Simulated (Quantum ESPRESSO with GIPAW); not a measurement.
## 19F and 77Se NMR of SeF4, calculated

Aim: the magnetic shielding of every site in SeF4.

Method: DFT, PBEsol, plane-wave PAW (pslibrary 1.0.0 recipes), scalar-relativistic, GIPAW; a patched development version of the program, in Quantum ESPRESSO with GIPAW 8.0dev (patched build).

## 1. Set-up

It takes space group P2_12_12_1 (No. 19, orthorhombic). The conventional cell has a = 4.992 Å, b = 5.559 Å, c = 11.081 Å, α = 90.00°, β = 90.00°, γ = 90.00°. Nearest to Se lie 4 F at 1.72 to 1.87 Å. Nearest to F lie 1 Se at 1.86 Å. F has 1 Se at 1.73 Å nearest. Nearest to F lie 1 Se at 1.72 Å. Nearest to F lie 1 Se at 1.87 Å. Farther neighbours and most contacts between anions are not listed.

The cell is a computed entry of the Materials Project; it need not be the form that is stable at ambient conditions.

This structure had its atoms relaxed beforehand (DFT, PBEsol, plane-wave PAW (pslibrary 1.0.0 recipes), Quantum ESPRESSO with GIPAW), starting from the database entry, since shieldings follow bond lengths closely.

## 2. Self-consistent run

The shielding is a linear response of the occupied states, which this run provides. It is converged far beyond what an energy needs, since the response uses the wavefunctions themselves. No empty states are asked for: the response is solved without them. The mesh has a spacing of 0.38 Å⁻¹ at most. The PAW files were made with ld1.x from the pslibrary 1.0.0 recipes, with GIPAW reconstruction switched on (the recipe of F slightly mended, as the packaged one fails to give a sound file).

File scf.in:

```
&control
  calculation = 'scf'
  prefix = 'x'
  outdir = './tmp/'
  pseudo_dir = './'
/
&system
  ibrav = 0
  nat = 20
  ntyp = 2
  ecutwfc = 65
  ecutrho = 390
  nbnd = 88
/
&electrons
  conv_thr = 1.0d-10
  mixing_beta = 0.7
  electron_maxstep = 100
/
ATOMIC_SPECIES
  Se 78.971 Se.pbesol-dn-kjpaw_psl.1.0.0-gipaw.UPF
  F 18.998 F.pbesol-n-kjpaw_psl.1.0.0-gipaw.UPF
CELL_PARAMETERS angstrom
  4.99152358 0.00000000 0.00000000
  0.00000000 5.55930352 0.00000000
  0.00000000 0.00000000 11.08145944
ATOMIC_POSITIONS crystal
  Se 0.15156219 0.10417320 0.62280048
  Se 0.65156219 0.39582680 0.37719952
  Se 0.84843781 0.60417320 0.87719952
  Se 0.34843781 0.89582680 0.12280048
  F 0.48506523 0.16728310 0.19979263
  F 0.98506523 0.33271690 0.80020737
  F 0.51493477 0.66728310 0.30020737
  F 0.01493477 0.83271690 0.69979263
  F 0.07316800 0.91486034 0.21664098
  F 0.57316800 0.58513966 0.78335902
  F 0.92683200 0.41486034 0.28335902
  F 0.42683200 0.08513966 0.71664098
  F 0.21507222 0.08855012 0.01678331
  F 0.71507222 0.41144988 0.98321669
  F 0.78492778 0.58855012 0.48321669
  F 0.28492778 0.91144988 0.51678331
  F 0.32805580 0.35511783 0.54355223
  F 0.82805580 0.14488217 0.45644777
  F 0.67194420 0.85511783 0.95644777
  F 0.17194420 0.64488217 0.04355223
K_POINTS automatic
  4 3 2 1 1 1
```

On the command line:

```bash
$ mpirun -np 4 pw.x -nk 4 -in scf.in > scf.out
```

The program printed:

```text
using ibrav=0 with symmetry is DISCOURAGED, use correct ibrav instead

     bravais-lattice index     =            0
     lattice parameter (alat)  =       9.4326  a.u.
     unit-cell volume          =    2075.1384 (a.u.)^3
     number of atoms/cell      =           20
     number of atomic types    =            2
     number of electrons       =       176.00
     number of Kohn-Sham states=           88
     kinetic-energy cutoff     =      65.0000  Ry
     charge density cutoff     =     390.0000  Ry
     scf convergence threshold =      1.0E-10
     mixing beta               =       0.7000
     number of iterations used =            8  plain     mixing
     Exchange-correlation= SLA-PW-PSX-PSC
                           (   1   4  10   8   0   0   0)
[...]
Se               16.00    78.97100     Se( 1.00)
     F                 7.00    18.99800     F ( 1.00)

      4 Sym. Ops. (no inversion) found ( 3 have fractional translation)
[...]
number of k points=     4
[...]
Dense  grid:   269939 G-vectors     FFT dimensions: (  60,  72, 144)

     Smooth grid:   146835 G-vectors     FFT dimensions: (  50,  54, 108)

     Check: negative core charge=   -0.000002

     Initial potential from superposition of free atoms

     starting charge     175.9997, renormalised to     176.0000
     Starting wfcs are  100 randomized atomic wfcs

     Self-consistent Calculation

     iteration #  1     ecut=    65.00 Ry     beta= 0.70
     Davidson diagonalization with overlap
     ethr =  1.00E-02,  avg # of iterations =  2.0

     total energy              =   -2532.64141186 Ry
     estimated scf accuracy    <       3.65464863 Ry

     iteration #  2     ecut=    65.00 Ry     beta= 0.70
     Davidson diagonalization with overlap
     ethr =  2.08E-03,  avg # of iterations =  4.0

     total energy              =   -2533.61960773 Ry
     estimated scf accuracy    <       4.74154769 Ry

     iteration #  3     ecut=    65.00 Ry     beta= 0.70
     Davidson diagonalization with overlap
     ethr =  2.08E-03,  avg # of iterations =  2.8

     total energy              =   -2534.45023962 Ry
     estimated scf accuracy    <       0.02920765 Ry

[...]
total energy              =   -2534.47933101 Ry
[...]
iteration # 13     ecut=    65.00 Ry     beta= 0.70
     Davidson diagonalization with overlap
     ethr =  9.05E-13,  avg # of iterations =  3.0

     total energy              =   -2534.47933101 Ry
     estimated scf accuracy    <          2.7E-10 Ry

     iteration # 14     ecut=    65.00 Ry     beta= 0.70
     Davidson diagonalization with overlap
     ethr =  1.52E-13,  avg # of iterations =  4.0

     End of self-consistent calculation
     [one-electron energies left out]

!    total energy              =   -2534.47933101 Ry
     total all-electron energy =    -22614.679831 Ry
     estimated scf accuracy    <          2.7E-11 Ry

     The total energy is the sum of the following terms:
     one-electron contribution =   -1541.99827543 Ry
     hartree contribution      =     830.65574209 Ry
     xc contribution           =    -262.74708323 Ry
     ewald contribution        =    -837.10455535 Ry
     one-center paw contrib.   =    -723.28515909 Ry

     convergence has been achieved in  14 iterations
[...]
JOB DONE.
```

Elapsed: 93 s, on 4 MPI ranks of Arm Neoverse V1, shared host; peak memory 2 GiB; 6.2 min of CPU time.

It converged in 14 cycles to an estimated accuracy of 3e-11 Ry, on 4 irreducible k-points.

## 3. Magnetic response

The job finds the current that a weak uniform field induces (applied as a long wave, q_gipaw) and the field that this current makes at each nucleus. On atoms with p or d valence electrons much of the paramagnetic part arises close to the nucleus, where the PAW partial waves rebuild the true states. pawproj makes the reconstruction use the PAW data sets' own projectors.

File nmr.in:

```
&inputgipaw
  job = 'nmr'
  prefix = 'x'
  tmp_dir = './tmp/'
  restart_mode = 'from_scratch'
  verbosity = 'low'
  q_gipaw = 0.01
  spline_ps = .true.
  conv_threshold = 1.0d-11
  use_nmr_macroscopic_shape = .false.
  pawproj(1) = .true.
  pawproj(2) = .true.
/
```

On the command line:

```bash
$ mpirun -np 4 gipaw.x -in nmr.in > nmr.out
```

The program printed:

```text
[banner, memory and clock lines left out]
[a note of our patched build left out]

     Parallelizing q-star over 1 images

     IMPORTANT: XC functional enforced from input :
     Exchange-correlation= PBESOL
                           (   1   4  10   8   0   0   0)
     Any further DFT definition will be discarded
     Please, verify this is what you really want

     Check: negative core charge=   -0.000002
[...]
alpha_pv=     98.7754 eV

     spline_ps is .false., expect some extrapolation errors

     q-space interpolation up to    78.00 Rydberg

     GIPAW job: nmr
     NMR macroscopic correction: no
[...]
Computing the magnetic susceptibility     isolve=0    ethr=  0.1000E-10
     Starting from scratch
     k-point #    1 of     4      pool #  1    cpu time:       2.0
[...]
End of magnetic susceptibility calculation

     f-sum rule (1st term):
          -124.8230          0.0000          0.0000
             0.0000       -124.8160          0.0000
             0.0000          0.0000       -124.8717

     f-sum rule (2nd term):
            -6.0216          0.0000          0.0000
             0.0000         -6.0295          0.0000
             0.0000          0.0000         -5.9724

     f-sum rule (should be  -130.8284):
          -130.8446          0.0000          0.0000
             0.0000       -130.8455          0.0000
             0.0000          0.0000       -130.8441

[... susceptibilities left out ...]
     Contributions to the NMR chemical shifts: -------------------------------

     Macroscopic shape contribution in ppm:                    0.00
             0.0000          0.0000          0.0000
             0.0000          0.0000          0.0000
             0.0000          0.0000          0.0000

     Core contribution in ppm:

     Atom  1  Se  pos: (  0.151562  0.116023  1.382652)  core sigma:        2629.72
     Atom  2  Se  pos: (  0.651562  0.440852  0.837404)  core sigma:        2629.72
     Atom  3  Se  pos: (  0.848438  0.672897  1.947432)  core sigma:        2629.72
     Atom  4  Se  pos: (  0.348438  0.997726  0.272624)  core sigma:        2629.72
     Atom  5  F   pos: (  0.485065  0.186311  0.443551)  core sigma:         305.83
     Atom  6  F   pos: (  0.985065  0.370563  1.776505)  core sigma:         305.83
     Atom  7  F   pos: (  0.514935  0.743186  0.666477)  core sigma:         305.83
     Atom  8  F   pos: (  0.014935  0.927437  1.553578)  core sigma:         305.83
     Atom  9  F   pos: (  0.073168  1.018925  0.480955)  core sigma:         305.83
     Atom 10  F   pos: (  0.573168  0.651699  1.739101)  core sigma:         305.83
     Atom 11  F   pos: (  0.926832  0.462050  0.629073)  core sigma:         305.83
     Atom 12  F   pos: (  0.426832  0.094824  1.590983)  core sigma:         305.83
     Atom 13  F   pos: (  0.215072  0.098623  0.037260)  core sigma:         305.83
     Atom 14  F   pos: (  0.715072  0.458252  2.182796)  core sigma:         305.83
[...]
Atom 19  F   pos: (  0.671944  0.952386  2.123367)  core sigma:         305.83
     Atom 20  F   pos: (  0.171944  0.718237  0.096688)  core sigma:         305.83

     Bare contribution in ppm:

     Atom  1  Se  pos: (  0.151562  0.116023  1.382652)  bare sigma:          16.54
[...]
Atom  2  Se  pos: (  0.651562  0.440852  0.837404)  bare sigma:          16.54
[...]
Atom  3  Se  pos: (  0.848438  0.672897  1.947432)  bare sigma:          16.54
[...]
Atom  4  Se  pos: (  0.348438  0.997726  0.272624)  bare sigma:          16.54
[...]
Atom  5  F   pos: (  0.485065  0.186311  0.443551)  bare sigma:          48.75
[...]
Atom  6  F   pos: (  0.985065  0.370563  1.776505)  bare sigma:          48.75
[...]
Atom  7  F   pos: (  0.514935  0.743186  0.666477)  bare sigma:          48.75
[...]
Atom  8  F   pos: (  0.014935  0.927437  1.553578)  bare sigma:          48.75
[...]
Atom  9  F   pos: (  0.073168  1.018925  0.480955)  bare sigma:          48.94
[...]
Atom 10  F   pos: (  0.573168  0.651699  1.739101)  bare sigma:          48.94
[...]
Atom 11  F   pos: (  0.926832  0.462050  0.629073)  bare sigma:          48.94
[...]
Atom 12  F   pos: (  0.426832  0.094824  1.590983)  bare sigma:          48.94
[...]
Atom 13  F   pos: (  0.215072  0.098623  0.037260)  bare sigma:          48.61
[...]
Atom 14  F   pos: (  0.715072  0.458252  2.182796)  bare sigma:          48.61
[...]
Atom 19  F   pos: (  0.671944  0.952386  2.123367)  bare sigma:          47.42
[...]
Atom 20  F   pos: (  0.171944  0.718237  0.096688)  bare sigma:          47.42
[...]
Diamagnetic contribution in ppm:

     Atom  1  Se  pos: (  0.151562  0.116023  1.382652)  dia sigma:         317.80
[...]
Atom  2  Se  pos: (  0.651562  0.440852  0.837404)  dia sigma:         317.80
[...]
Atom  3  Se  pos: (  0.848438  0.672897  1.947432)  dia sigma:         317.80
[...]
Atom  7  F   pos: (  0.514935  0.743186  0.666477)  para_oo sigma:           0.38
[...]
Atom  8  F   pos: (  0.014935  0.927437  1.553578)  para_oo sigma:           0.38
[...]
Atom  9  F   pos: (  0.073168  1.018925  0.480955)  para_oo sigma:          -0.65
[...]
Atom 10  F   pos: (  0.573168  0.651699  1.739101)  para_oo sigma:          -0.65
[...]
Atom 11  F   pos: (  0.926832  0.462050  0.629073)  para_oo sigma:          -0.65
[...]
Atom 12  F   pos: (  0.426832  0.094824  1.590983)  para_oo sigma:          -0.65
[...]
Atom 13  F   pos: (  0.215072  0.098623  0.037260)  para_oo sigma:          -0.73
[...]
Atom 14  F   pos: (  0.715072  0.458252  2.182796)  para_oo sigma:          -0.73
[...]
Atom 19  F   pos: (  0.671944  0.952386  2.123367)  para_oo sigma:           0.40
[...]
Atom 20  F   pos: (  0.171944  0.718237  0.096688)  para_oo sigma:           0.40
[...]
Paramagnetic US L_R Q_R contribution in ppm:

     Atom  1  Se  pos: (  0.151562  0.116023  1.382652)  para_lq sigma:       -1094.27
[...]
Atom  2  Se  pos: (  0.651562  0.440852  0.837404)  para_lq sigma:       -1094.27
[...]
Atom  3  Se  pos: (  0.848438  0.672897  1.947432)  para_lq sigma:       -1094.27
[...]
Atom  4  Se  pos: (  0.348438  0.997726  0.272624)  para_lq sigma:       -1094.27
[...]
Atom  5  F   pos: (  0.485065  0.186311  0.443551)  para_lq sigma:        -342.43
[...]
Atom  6  F   pos: (  0.985065  0.370563  1.776505)  para_lq sigma:        -342.43
[...]
Atom  7  F   pos: (  0.514935  0.743186  0.666477)  para_lq sigma:        -342.43
[...]
Atom  8  F   pos: (  0.014935  0.927437  1.553578)  para_lq sigma:        -342.43
[...]
Atom  9  F   pos: (  0.073168  1.018925  0.480955)  para_lq sigma:        -346.13
[...]
Atom 10  F   pos: (  0.573168  0.651699  1.739101)  para_lq sigma:        -346.13
[...]
Atom 11  F   pos: (  0.926832  0.462050  0.629073)  para_lq sigma:        -346.13
[...]
Atom 12  F   pos: (  0.426832  0.094824  1.590983)  para_lq sigma:        -346.13
[...]
Atom 13  F   pos: (  0.215072  0.098623  0.037260)  para_lq sigma:        -347.08
[...]
Atom 14  F   pos: (  0.715072  0.458252  2.182796)  para_lq sigma:        -347.08
[...]
Atom 19  F   pos: (  0.671944  0.952386  2.123367)  para_lq sigma:        -342.75
[...]
Atom 20  F   pos: (  0.171944  0.718237  0.096688)  para_lq sigma:        -342.75
[...]
Total NMR chemical shifts in ppm: ---------------------------------------
     (adopting the Simpson convention for anisotropy and asymmetry)-----------

     Atom  1  Se  pos: (  0.151562  0.116023  1.382652)  Total sigma:         380.44
           466.7636       -109.4334         44.1768
          -121.8672        328.1587         98.1969
            50.2027         82.8935        346.3978

     Se      1    anisotropy:   -279.36    eta:    0.6316
[...]
Atom  2  Se  pos: (  0.651562  0.440852  0.837404)  Total sigma:         380.44
[... its tensor is left out ...]
     Atom  3  Se  pos: (  0.848438  0.672897  1.947432)  Total sigma:         380.44
[... its tensor is left out ...]
     Atom  4  Se  pos: (  0.348438  0.997726  0.272624)  Total sigma:         380.44
[... its tensor is left out ...]
     Atom  5  F   pos: (  0.485065  0.186311  0.443551)  Total sigma:          64.52
           -25.5586        100.3602         35.3672
            90.5285        145.9001        115.8821
            29.8150        114.8383         73.2061

     F       5    anisotropy:    297.69    eta:    0.3697
[...]
Atom  6  F   pos: (  0.985065  0.370563  1.776505)  Total sigma:          64.52
[... its tensor is left out ...]
     Atom  7  F   pos: (  0.514935  0.743186  0.666477)  Total sigma:          64.52
[... its tensor is left out ...]
     Atom  8  F   pos: (  0.014935  0.927437  1.553578)  Total sigma:          64.52
[... its tensor is left out ...]
     Atom  9  F   pos: (  0.073168  1.018925  0.480955)  Total sigma:          63.23
           156.1625        -25.6695       -131.0619
           -17.8022        -27.8384         17.4344
          -142.4570         16.3617         61.3557

     F       9    anisotropy:    289.41    eta:    0.0308
[...]
Atom 10  F   pos: (  0.573168  0.651699  1.739101)  Total sigma:          63.23
[... its tensor is left out ...]
     Atom 11  F   pos: (  0.926832  0.462050  0.629073)  Total sigma:          63.23
[... its tensor is left out ...]
     Atom 12  F   pos: (  0.426832  0.094824  1.590983)  Total sigma:          63.23
[... its tensor is left out ...]
     Atom 13  F   pos: (  0.215072  0.098623  0.037260)  Total sigma:          61.59
            15.1788        -71.3430         77.9805
           -80.8589         77.3347       -114.9013
            87.2554       -118.6156         92.2424

     F      13    anisotropy:    289.37    eta:    0.0293
[...]
Atom 14  F   pos: (  0.715072  0.458252  2.182796)  Total sigma:          61.59
[... its tensor is left out ...]
     Atom 15  F   pos: (  0.784928  0.655497  1.072768)  Total sigma:          61.59
[... its tensor is left out ...]
     Atom 16  F   pos: (  0.284928  1.015126  1.147288)  Total sigma:          61.59
[... its tensor is left out ...]
     Atom 17  F   pos: (  0.328056  0.395512  1.206716)  Total sigma:          58.01
            27.8441        110.3948        -88.1829
           123.9315         77.5139        -75.6775
           -81.4255        -64.8277         68.6591

     F      17    anisotropy:    274.16    eta:    0.4240
[...]
Atom 18  F   pos: (  0.828056  0.161362  1.013339)  Total sigma:          58.01
[... its tensor is left out ...]
     Atom 19  F   pos: (  0.671944  0.952386  2.123367)  Total sigma:          58.01
[... its tensor is left out ...]
     Atom 20  F   pos: (  0.171944  0.718237  0.096688)  Total sigma:          58.01
[... its tensor is left out ...]
```

Run time: 28 min. Hardware: 4 MPI ranks; peak memory 1.4 GiB.

The f-sum rule is met to 0.017 of 130.8 (0.01 %). Converged shieldings require that this miss be small, but a small miss does not prove them.

From the symmetric part of each tensor, with principal values σ11 ≤ σ22 ≤ σ33: σ_iso is their mean, the span is σ33 − σ11 and the skew 3(σ_iso − σ22)/span. (gipaw.x prints an anisotropy in another convention.)

| site | atom no. | atoms in cell | σ_iso (ppm) | span (ppm) | skew |
| --- | --- | --- | --- | --- | --- |
| Se | 1 | 4 | 380.4 | 338.2 | -0.30 |
| F(1) | 5 | 4 | 64.5 | 334.4 | 0.56 |
| F(2) | 9 | 4 | 63.2 | 292.4 | 0.96 |
| F(3) | 13 | 4 | 61.6 | 292.2 | 0.96 |
| F(4) | 17 | 4 | 58.0 | 312.9 | 0.50 |

The macroscopic shape term is switched off. For a spherical sample the valence susceptibility of this run would add about 6 ppm to every site, a rough estimate, since the susceptibility converges slowly and lacks part of the PAW terms. Differences within the crystal don't depend on it, but shieldings of different compounds can't be compared to better than a few ppm without it.

In this run the largest span is that of Se (site symmetry 1), with principal values 194.2, 414.7 and 532.4 ppm. On F(1) the most shielded direction lies 5° off its short bond to Se: a field along the bond can't mix the bonding orbital with those across it, so the paramagnetic term is smallest there. On F(2) the most shielded direction lies along its short bond to Se: a field along the bond can't mix the bonding orbital with those across it, so the paramagnetic term is smallest there.

## 4. NMR parameters by site

Covalently bonded atoms count as neighbours within 1.18 times the sum of their radii. Otherwise a cation's neighbours lie within 1.2 times its shortest bond (1.3 for large cations, each anion's radius taken off where they differ), and an anion's are the cations that count it.

| site | atom no. | atoms in cell | surroundings | bonds (Å) | σ_iso (ppm) |
| --- | --- | --- | --- | --- | --- |
| Se | 1 | 4 | SeF4 | 1.72 to 1.87 | 380.4 |
| F(1) | 5 | 4 | bound to Se | 1.863 | 64.5 |
| F(2) | 9 | 4 | bound to Se | 1.726 | 63.2 |
| F(3) | 13 | 4 | bound to Se | 1.724 | 61.6 |
| F(4) | 17 | 4 | bound to Se | 1.869 | 58.0 |

The 4 F sites spread over 6.5 ppm in shielding, from F(4) (least shielded) to F(1).

Simulated spectrum: 19F MAS at 62.5 kHz, 11.7 T (468.9 MHz), lines broadened by 2 ppm; the axis counts ppm from the isotropic position of F(1), as −Δσ; rigid lattice, with dipolar and J couplings left out. Its lines over 1.5 % of the strongest:

| offset (ppm) | area |
| --- | --- |
| 266.6 | 0.02 |
| 139.8 | 0.17 |
| 136.2 | 0.18 |
| 134.6 | 0.18 |
| 133.3 | 0.19 |
| 6.5 | 1.00 |
| 2.9 | 0.98 |
| 1.3 | 0.98 |
| 0.0 | 0.95 |
| -126.8 | 0.12 |
| -130.4 | 0.12 |
| -132.0 | 0.12 |
| -133.3 | 0.13 |
| -260.1 | 0.04 |
| -263.6 | 0.04 |
| -265.3 | 0.04 |
| -266.6 | 0.04 |

Spinning sidebands lie 133.3 ppm apart.

At this broadening the 4 sites give 2 resolved isotropic lines.

Simulated spectrum: 77Se static powder, 16.4 T (133.8 MHz), lines broadened by 6.8 ppm; the axis counts ppm from the isotropic position of Se, as −Δσ; rigid lattice, with dipolar and J couplings left out.

```csv
offset (ppm),intensity
227,0.00
214,0.00
201,0.00
188,0.09
176,0.28
163,0.30
150,0.31
138,0.31
125,0.33
112,0.34
100,0.35
87,0.36
74,0.37
61,0.39
49,0.41
36,0.44
23,0.47
11,0.50
-2,0.56
-15,0.64
-27,0.81
-34,1.00
-40,0.84
-53,0.65
-66,0.57
-78,0.52
-91,0.49
-104,0.46
-116,0.44
-129,0.42
-142,0.39
-154,0.09
-167,0.00
-180,0.00
-192,0.00
```

Most prominent maxima (ppm: height): -34: 1.00.

## 5. Outcome

```json
{"19F shielding without shape term": "58.0, 61.6, 63.2, 64.5 ppm", "77Se shielding without shape term": "380.4 ppm"}
```

In words: 19F has 4 sites, in the ratio 1:1:1:1: F(4) (bound to Se) at a shielding of 58.0, F(3) (bound to Se) at a shielding of 61.6, F(2) (bound to Se) at a shielding of 63.2 and F(1) (bound to Se) at a shielding of 64.5 ppm, shape term left out. A shift needs a reference, δ = σ_ref − σ, fixed on measured compounds; for 19F of this kind at this level too few were at hand, or they scattered too widely about a line, so none is given. No sound run at another cutoff or mesh is at hand, so convergence rests on the f-sum rule and on experience with these files. This build of gipaw.x prints that it is not audited and that its numbers are no references by themselves. It also reports spline_ps as false although the input sets it; why was not traced.

[Banner, clock, file and message-heading lines were taken out of the pw.x and gipaw.x logs.]

[Logs are printed without paths, hosts, clocks, repeated set-up lines and the standing remarks that a program may print on its own settings, such as how far it seeks lower states.]

[Hosts, paths, dates, database ids (printed as entryN), source tags and the programs' standing remarks are cut or masked in the printed files.]

[Where no reference line passes its bar on scatter, no shift is given, so a measured shift of this compound may stand uncompared.]
